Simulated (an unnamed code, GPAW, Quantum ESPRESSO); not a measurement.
# Bands by layer and vacuum level of bilayer T-TaS2, part 3 of 9

Aim: the bands that angle-resolved photoemission would see on bilayer T-TaS2, and the vacuum level. The plain 1×1 cell leaves out the charge-density wave that the real sheet forms.

unnamed code, Quantum ESPRESSO 7.5 and GPAW 26.7.0; DFT, PBEsol, plane-wave PAW, default files, scalar-relativistic (the session's first sound run).

So far, work function, upper face (eV): step 3 (relaxation) 5.15.

## (4) Layer-resolved bands, DOS and potential (continued)

From the Fermi level. Table of planar mean, electrostatic potential by z:

z (Å), planar mean, electrostatic potential (eV) and a bar from the least value:
```
      0.0        5.1 ##############################
      0.5        5.1 ##############################
      1.0        5.1 ##############################
      1.5        5.1 ##############################
      2.0        5.1 ##############################
      2.5        5.1 ##############################
      3.0        5.1 ##############################
      3.5        5.1 ##############################
      4.0        5.1 ##############################
      4.5        5.1 ##############################
      5.0        5.1 ##############################
      5.5        5.1 ##############################
      6.0        5.0 ##############################
      6.5        4.2 #############################
      7.0        0.4 ########################
      7.5       -6.4 ##############
      8.0       -7.9 ############
      8.5       -7.5 #############
      9.0      -14.6 ###
      9.5      -15.9 #
     10.0       -8.2 ############
     10.5       -7.9 ############
     11.0       -7.0 ##############
     11.5       -0.8 ######################
     12.0        3.6 ############################
     12.5        3.1 ###########################
     13.0       -2.9 ###################
     13.5       -7.5 #############
     14.0       -7.6 #############
     14.5       -9.6 ##########
     15.0      -16.9 
     15.5      -12.6 ######
     16.0       -7.1 #############
     16.5       -7.8 ############
     17.0       -5.3 ################
     17.5        2.0 ##########################
     18.0        4.5 #############################
     18.5        5.0 ##############################
     19.0        5.1 ##############################
     19.5        5.1 ##############################
     20.0        5.1 ##############################
     20.5        5.1 ##############################
     21.0        5.1 ##############################
     21.5        5.1 ##############################
     22.0        5.1 ##############################
     22.5        5.1 ##############################
     23.0        5.1 ##############################
     23.5        5.1 ##############################
     24.0        5.1 ##############################
```

Shapes are the site's partial DOS without matrix elements, which overweights lines from ligand s bands. The intensity by emission energy less the core level's binding energy, zero at the Fermi level; read off at these points; values in % of the unpolarised maximum:

```
emission energy less the core level's binding energy (eV)  S K-beta  S K-beta, E along x  S K-beta, E along y  S K-beta, E along z  S L2,3  Ta L-beta5
                                                   -16.50     0.446                0.428                0.428                0.482    1.17        11.2
                                                   -16.00     0.523                0.496                0.496                0.578    1.74        12.8
                                                   -15.50     0.654                0.605                0.605                0.751    3.05        14.8
                                                   -15.00     0.915                0.815                0.815                 1.11    7.69        17.1
                                                   -14.50      1.36                 1.20                 1.20                 1.66    16.4        19.6
                                                   -14.00      1.90                 1.75                 1.75                 2.21    27.9        22.1
                                                   -13.50      2.55                 2.32                 2.32                 3.00    65.7        24.2
                                                   -13.00      2.74                 2.36                 2.36                 3.52    98.7        25.4
                                                   -12.50      2.10                 1.75                 1.75                 2.81    56.1        25.8
                                                   -12.00      1.49                 1.33                 1.33                 1.80    12.9        25.6
                                                   -11.50      1.33                 1.26                 1.26                 1.45    4.94        25.3
                                                   -11.00      1.38                 1.36                 1.36                 1.44    2.69        25.3
                                                   -10.50      1.55                 1.54                 1.54                 1.57    1.71        25.9
                                                   -10.00      1.82                 1.83                 1.83                 1.81    1.20        27.4
                                                    -9.50      2.22                 2.24                 2.24                 2.17   0.892        29.7
                                                    -9.00      2.81                 2.86                 2.86                 2.71   0.700        33.1
                                                    -8.50      3.76                 3.86                 3.86                 3.56   0.577        37.6
                                                    -8.00      5.46                 5.68                 5.68                 5.03   0.505        43.5
                                                    -7.50      9.29                 9.87                 9.87                 8.12   0.503        50.8
                                                    -7.00      19.3                 20.9                 20.9                 16.2   0.934        59.2
                                                    -6.50      34.7                 36.7                 36.7                 30.6    2.09        68.3
                                                    -6.00      51.4                 52.1                 52.1                 50.1    3.51        77.6
                                                    -5.50      71.1                 72.9                 72.9                 67.5    4.66        86.1
                                                    -5.00      79.9                 82.4                 82.4                 74.9    3.49        93.2
                                                    -4.50      81.0                 77.0                 77.0                 89.2    3.99        98.0
                                                    -4.00      95.1                 93.4                 93.4                 98.5    6.16       100.0
                                                    -3.72      99.9                  102                  102                 94.9    5.73        99.7
                                                    -3.50      96.8                 99.5                 99.5                 91.5    5.36        98.7
                                                    -3.00      88.2                 80.8                 80.8                  103    3.93        94.8
                                                    -2.72      90.7                 80.5                 80.5                  111    3.78        91.8
                                                    -2.50      89.6                 81.7                 81.7                  105    3.64        89.2
                                                    -2.00      71.6                 69.3                 69.3                 76.2    1.48        83.0
                                                    -1.50      46.4                 46.8                 46.8                 45.6   0.800        76.6
                                                    -1.00      26.7                 27.0                 27.0                 26.0   0.712        70.2
                                                    -0.50      22.1                 21.2                 21.2                 23.4   0.752        63.4
                                                     0.00      13.6                 12.0                 12.0                 15.2   0.439        56.1
                                                     0.50      6.03                 5.55                 5.55                 6.46  0.0989        48.5
                                                     1.00      3.71                 3.52                 3.52                 3.93  0.0823        41.2
```

Sums over each group's atoms; left-over states aren't shared out by site. Site centres, by row:

```
       group  element  shell  occupied states  centre of occupied part (eV)  centre up to the window's top (eV)
     layer 1        S     3s             1.75                        -12.12                              -11.97
     layer 1        S     3p            4.343                         -3.77                              -3.041
     layer 2       Ta     6s           0.6103                         -9.86                              -8.033
     layer 2       Ta     5d            3.889                        -4.631                              -1.391
     layer 3        S     3s            1.748                        -12.18                                 -12
     layer 3        S     3p            4.343                        -3.928                              -3.247
other layers        S     3s            3.498                        -12.15                              -11.98
other layers        S     3p            8.686                        -3.849                              -3.143
other layers       Ta     6s           0.6103                         -9.86                              -8.033
other layers       Ta     5d            3.889                        -4.631                              -1.391
```

Shapes are the site's partial DOS without matrix elements, which overweights lines from ligand s bands. Emission peaks, by row:

```
               line  energy (eV)  height (%)
           S K-beta        -3.75         100
           S K-beta        -2.65       91.14
S K-beta, E along x         -5.1       83.23
S K-beta, E along x         -3.7       102.7
S K-beta, E along x        -2.55       81.96
S K-beta, E along y         -5.1       83.23
S K-beta, E along y         -3.7       102.7
S K-beta, E along y        -2.55       81.96
S K-beta, E along z           -4       98.65
S K-beta, E along z         -2.7       111.2
             S L2,3       -13.05         100
             S L2,3        -3.95       6.233
         Ta L-beta5        -3.95         100
```

The spectra weight each projected shell by its atomic cross section (Dirac–Hartree–Slater) and angular factor, for unpolarised light with the analyser at 54.7° from the beam. Broadening, on top of any smearing of the DOS itself: a Gaussian of 0.6 eV and a Lorentzian of 0.1 eV plus 0.03 times the binding energy (full widths), Fermi edge at 300 K. Each atom is damped by exp[−depth/(λ cos θ)], θ = 0° from the normal, λ from the universal curve. The files freeze Ta 4f, so the spectra stop above those lines. Curves are cut 10 eV under the photon energy, above any shell that the free atom's threshold puts out of reach, or at the lower edge of the window: 11.2 eV at 21.2 eV, 16.9 eV at 40.8 eV, 16.9 eV at 1486.7 eV and 16.9 eV at 5950 eV. A star in tables and legends marks shells that hold the states left over by the projection (1.2 % of the filled ones), a stand-in for orbitals that the files don't project on. Dipole terms alone, which is rough above 3 keV; no background, satellites or final-state effects.

How the area divides among the shells (%):

```
shell  21.2 eV  40.8 eV  1486.7 eV  5950 eV
 S 3s      0.0     10.4       32.4     38.2
 S 3p     34.3     16.8       20.9      7.1
Ta 6s      0.0      0.1        1.3      4.0
Ta 5d     65.4     72.6       45.1     50.0
```

Regions along c: top from 14.3 to 20.6 Å, middle from 10.1 to 14.3 Å.

States with weight above 0.08 nearest the zero at K of the zone, within the window kept, -7.1 to 3.8 eV (levels that the program groups as degenerate share a row):

```
E (eV)  weight, total  weight, top  weight, middle
 -5.34           2.00         0.99            0.02
 -5.24           1.00         0.14            0.71
 -4.04           2.00         0.54            0.91
 -3.60           1.00         0.49            0.02
 -3.58           1.00         0.49            0.03
 -3.12           2.00         0.44            1.11
  1.38           1.00         0.35            0.30
  1.62           2.00         0.84            0.33
  1.76           2.00         0.85            0.30
  1.92           1.00         0.39            0.22
```

States with weight above 0.08 nearest the zero at Γ of the zone, within the window kept, -7.1 to 3.8 eV (levels that the program groups as degenerate share a row):

```
E (eV)  weight, total  weight, top  weight, middle
 -3.72           2.00         0.72            0.55
 -3.68           2.00         0.74            0.52
 -3.28           1.00         0.32            0.37
 -1.96           1.00         0.34            0.33
 -0.56           2.00         0.53            0.94
 -0.44           2.00         0.55            0.90
  0.14           1.00         0.37            0.26
  0.23           2.00         0.85            0.30
  0.25           2.00         0.83            0.34
  0.77           1.00         0.28            0.43
```

States with weight above 0.08 nearest the zero at M of the zone, within the window kept, -7.1 to 3.8 eV (levels that the program groups as degenerate share a row):

```
E (eV)  weight, total  weight, top  weight, middle
 -2.83           1.00         0.28            0.45
 -2.73           1.00         0.34            0.32
 -1.89           1.00         0.29            0.41
 -1.67           1.00         0.28            0.44
 -1.39           1.00         0.38            0.24
 -1.05           1.00         0.34            0.31
  2.87           1.00         0.48            0.04
  2.87           1.00         0.48            0.04
  3.40           1.00         0.41            0.18
  3.50           1.00         0.44            0.11
```

The largest force component on a free atom is 0.091 eV/Å. The relaxation held a dispersion term that this run leaves out, so the two needn't agree; the term doesn't enter the levels. At the Fermi level the DOS is 2.71 states/eV a cell, and on the broadened curves Ta 5d holds 65 % of the total there.

## (5) With spin–orbit coupling

This step: DFT, PBEsol, plane-wave PAW, default files, with spin-orbit coupling (unnamed code).

Spin–orbit coupling splits and shifts levels of heavy atoms, so the bands are solved again with spinors.

The input, input.yaml:

```yaml
crystal:
  lattice:
    - [3.2894639842, -3.0e-10, 0.0]
    - [-1.6447319919, 2.8487593753, 0.0]
    - [0.0, 0.0, 24.3797108301]
  atoms:
    - { symbol: S, position: [0.3333333333, 0.6666666667, 0.6824380713] }
    - { symbol: Ta, position: [0.6666666667, 0.3333333333, 0.6189018853] }
    - { symbol: S, position: [0.0, 0.0, 0.555673809] }
    - { symbol: S, position: [0.6666666667, 0.3333333333, 0.444326191] }
    - { symbol: Ta, position: [0.0, 0.0, 0.3810981147] }
    - { symbol: S, position: [0.3333333333, 0.6666666667, 0.3175619287] }
kpoints:
  mp_grid: { grid: [12, 12, 1] }
  band_path:
    path:
      - [0.3333333333333, 0.3333333333333, 0.0]
      - [0.0, 0.0, 0.0]
      - [0.5, 0.0, 0.0]
      - [0.3333333333333, 0.3333333333333, 0.0]
    npoints: 20
scf:
  occupations: { method: fermi_dirac, width: 0.05 }
  n_extra_bands: 16
hamiltonian:
  xc: pbesol
  pseudopotentials: { kind: paw_fr }
output:
  forces: true
  write_potential: true
  volumetric_format: []
  fatbands: true
magnetization:
  noncollinear: true
  spin_orbit: true
```

Command:

```
$ dft run input.yaml --threads 8 --pin off --max-ram 14336MiB --backend cpu --events-out ev --progress --plain --runs-dir out
```

Numbers of over 12 decimals in the logs are rounded to 6 here.

The program printed:

```text
[...]
non-collinear run that drives no moment, with spin-orbit: no starting moment large enough to seed its density (crystal.atoms[].spin), no starting occupations that ask for one, no magnetisation constraint and no magnetic field, so the semilocal B_xc is pinned to zero
Crystal: 6 atoms, lattice volume = 228.460 Å³
Basis set: ecut = 420 eV, 4533 PW (Γ), exchange–correlation on 48×48×360 points (8 copies of the dense FFT grid, shifted against one another)
Bands: 66, of which v1, the nominal top of the filled ones, is band 50 counted from 1 (49 counted from 0)
Symmetry: 12 space group operations + 12 with time reversal
[...]
k-points: 19 of 144
Projection manifold: j_resolved (fully-relativistic pseudo-atomic orbitals)
[...]
SCF iter   1: F=—  HF=-23204.244518 eV  |F-HF|=—  |Δ(HF+E_count)|=         —  Δρ=3.28e-2  dr2=3.00e0  dr2_m=0.00e0 (ungated)  ethr=3.10e-3  |M|=0.00e0 ∫|m|=0.00e0 μB  |m|>n=0.0e0 m-floor=0.0e0 τ_xc=0.0e0  β_m=1.00  ⟨swp⟩=8.1  Hψ=3523  notcnv=0  defer=44
[...]
spin=Noncollinear: LDOS preconditioning applied to the charge; magnetization (m_x, m_y, m_z) channels mix plain (no charge-response kernel on spin).
SCF iter   2: F=—  HF=-23203.780016 eV  |F-HF|=—  |Δ(HF+E_count)|=   4.65e-1  Δρ=2.18e-2  dr2=1.53e0  dr2_m=0.00e0 (ungated)  ethr=3.10e-3  |M|=0.00e0 ∫|m|=0.00e0 μB  |m|>n=0.0e0 m-floor=0.0e0 τ_xc=0.0e0  β_m=0.82  ⟨swp⟩=4.3  Hψ=1794  notcnv=0  defer=102
[...]
SCF iter   7: F=-23203.261580 eV  HF=-23203.261580 eV  |F-HF|=7.64e-8  |Δ(HF+E_count)|=   9.91e-7  Δρ=5.52e-6  dr2=6.65e-8  dr2_m=0.00e0 (ungated)  ethr=2.00e-10  |M|=0.00e0 ∫|m|=0.00e0 μB  |m|>n=0.0e0 m-floor=0.0e0 τ_xc=0.0e0  ⟨swp⟩=22.4  Hψ=6489  notcnv=0
SCF 1 converged in 7 iterations: F = -23203.261580 eV  dr2 = 6.65e-8
[...]
SCF converged after 7 iterations
Magnetization: |M| = 0.0000 μB,  M = (+0.0000, +0.0000, +0.0000) μB
Absolute magnetization: 0.0000 μB (∫|m|)
  site 0: m = (+0.0000, +0.0000, +0.0000) μB, |m| = 0.0000 μB  (R = 1.01 Å)
  site 1: m = (+0.0000, +0.0000, +0.0000) μB, |m| = 0.0000 μB  (R = 1.01 Å)
  site 2: m = (+0.0000, +0.0000, +0.0000) μB, |m| = 0.0000 μB  (R = 1.01 Å)
  site 3: m = (+0.0000, +0.0000, +0.0000) μB, |m| = 0.0000 μB  (R = 1.01 Å)
  site 4: m = (+0.0000, +0.0000, +0.0000) μB, |m| = 0.0000 μB  (R = 1.01 Å)
  site 5: m = (+0.0000, +0.0000, +0.0000) μB, |m| = 0.0000 μB  (R = 1.01 Å)
Free energy (F): -23203.261580 eV
[...]
Internal energy: -23203.238757 eV  (E = F + TS)
E sigma→0 (E₀):  -23203.250168 eV
Entropy (-TS):   -0.022823 eV (-3.804 meV/atom)
Fermi energy:    2.659418 eV
[...]
--- Forces (eV/Å), atoms counted from 1 ---
  atom   1  S     -0.00000000    -0.00000000     0.06277979
  atom   2  Ta    -0.00000000    -0.00000000     0.09059149
  atom   3  S     -0.00000000     0.00000000     0.04927613
  atom   4  S      0.00000000    -0.00000000    -0.04927613
  atom   5  Ta     0.00000000     0.00000000    -0.09059149
  atom   6  S      0.00000000     0.00000000    -0.06277979
  max |Σ_I F_I| component: 4.16e-17 eV/Å
--- Band table (eV; the first three rows and the last of 19) ---
  k-point 0: bands = [... 46 lower, 2.2884, 2.2884, 2.6640, 2.6640, 2.8658, 2.8658, 2.8973, 2.8973, ... 12 higher]
  k-point 1: bands = [... 46 lower, 1.7588, 1.7588, 2.7509, 2.7509, 2.9544, 2.9544, 3.2963, 3.2963, ... 12 higher]
  k-point 2: bands = [... 46 lower, 1.2186, 1.2186, 2.4805, 2.4805, 2.6768, 2.6768, 3.7315, 3.7315, ... 12 higher]
  k-point 18: bands = [... 46 lower, -0.4310, -0.4310, 3.9994, 3.9994, 4.2052, 4.2052, 4.2559, 4.2559, ... 12 higher]
```

It took 91 s on 8 threads of Arm Neoverse N1, shared host; peak memory 2.2 GiB.

This step gave:

```
free energy               : -23203.2616 eV
energy at zero smearing   : -23203.2502 eV
smearing term TS          : 0.02282 eV
Fermi energy              : 2.659 eV
work function, upper face : 5.148 eV
work function, lower face : 5.148 eV
```

Electronic bands along the path, in eV, zero at the Fermi level; # counts the bands kept:

```
  point    #21    #22    #23    #24   #25   #26   #27   #28
      K   1.34   1.34   1.55   1.55  1.60  1.60  1.71  1.71
halfway   0.26   0.26   0.35   0.35  0.70  0.70  1.11  1.11
      Γ   0.01   0.01   0.21   0.21  0.24  0.24  0.27  0.27
halfway  -0.68  -0.68  -0.39  -0.39  1.49  1.49  1.78  1.78
      M  -1.38  -1.38  -1.04  -1.04  2.83  2.83  2.83  2.83
halfway  -0.09  -0.09   0.25   0.25  2.37  2.37  2.47  2.47
      K   1.34   1.34   1.55   1.55  1.60  1.60  1.71  1.71
```

Side by side:

```
                      quantity  this run  base run  difference
work function, upper face (eV)    5.1481    5.1457     0.00240
work function, lower face (eV)    5.1481    5.1457     0.00240
```

Of the bands kept, 4 cross the Fermi level on this path (spinor bands, one electron each).

[end of part 3 of 9]

[Logs are printed without paths, hosts, clocks, repeated set-up lines and the standing remarks that a program may print on its own settings, such as how far it seeks lower states.]

[Hosts, paths, dates, database ids (printed as entryN), source tags and the programs' standing remarks are cut or masked in the printed files.]

[Maps of the electrostatic potential energy from the unnamed code leave out the sawtooth potential of an applied field or a dipole correction, so their vacuum need not be flat; work functions include it.]
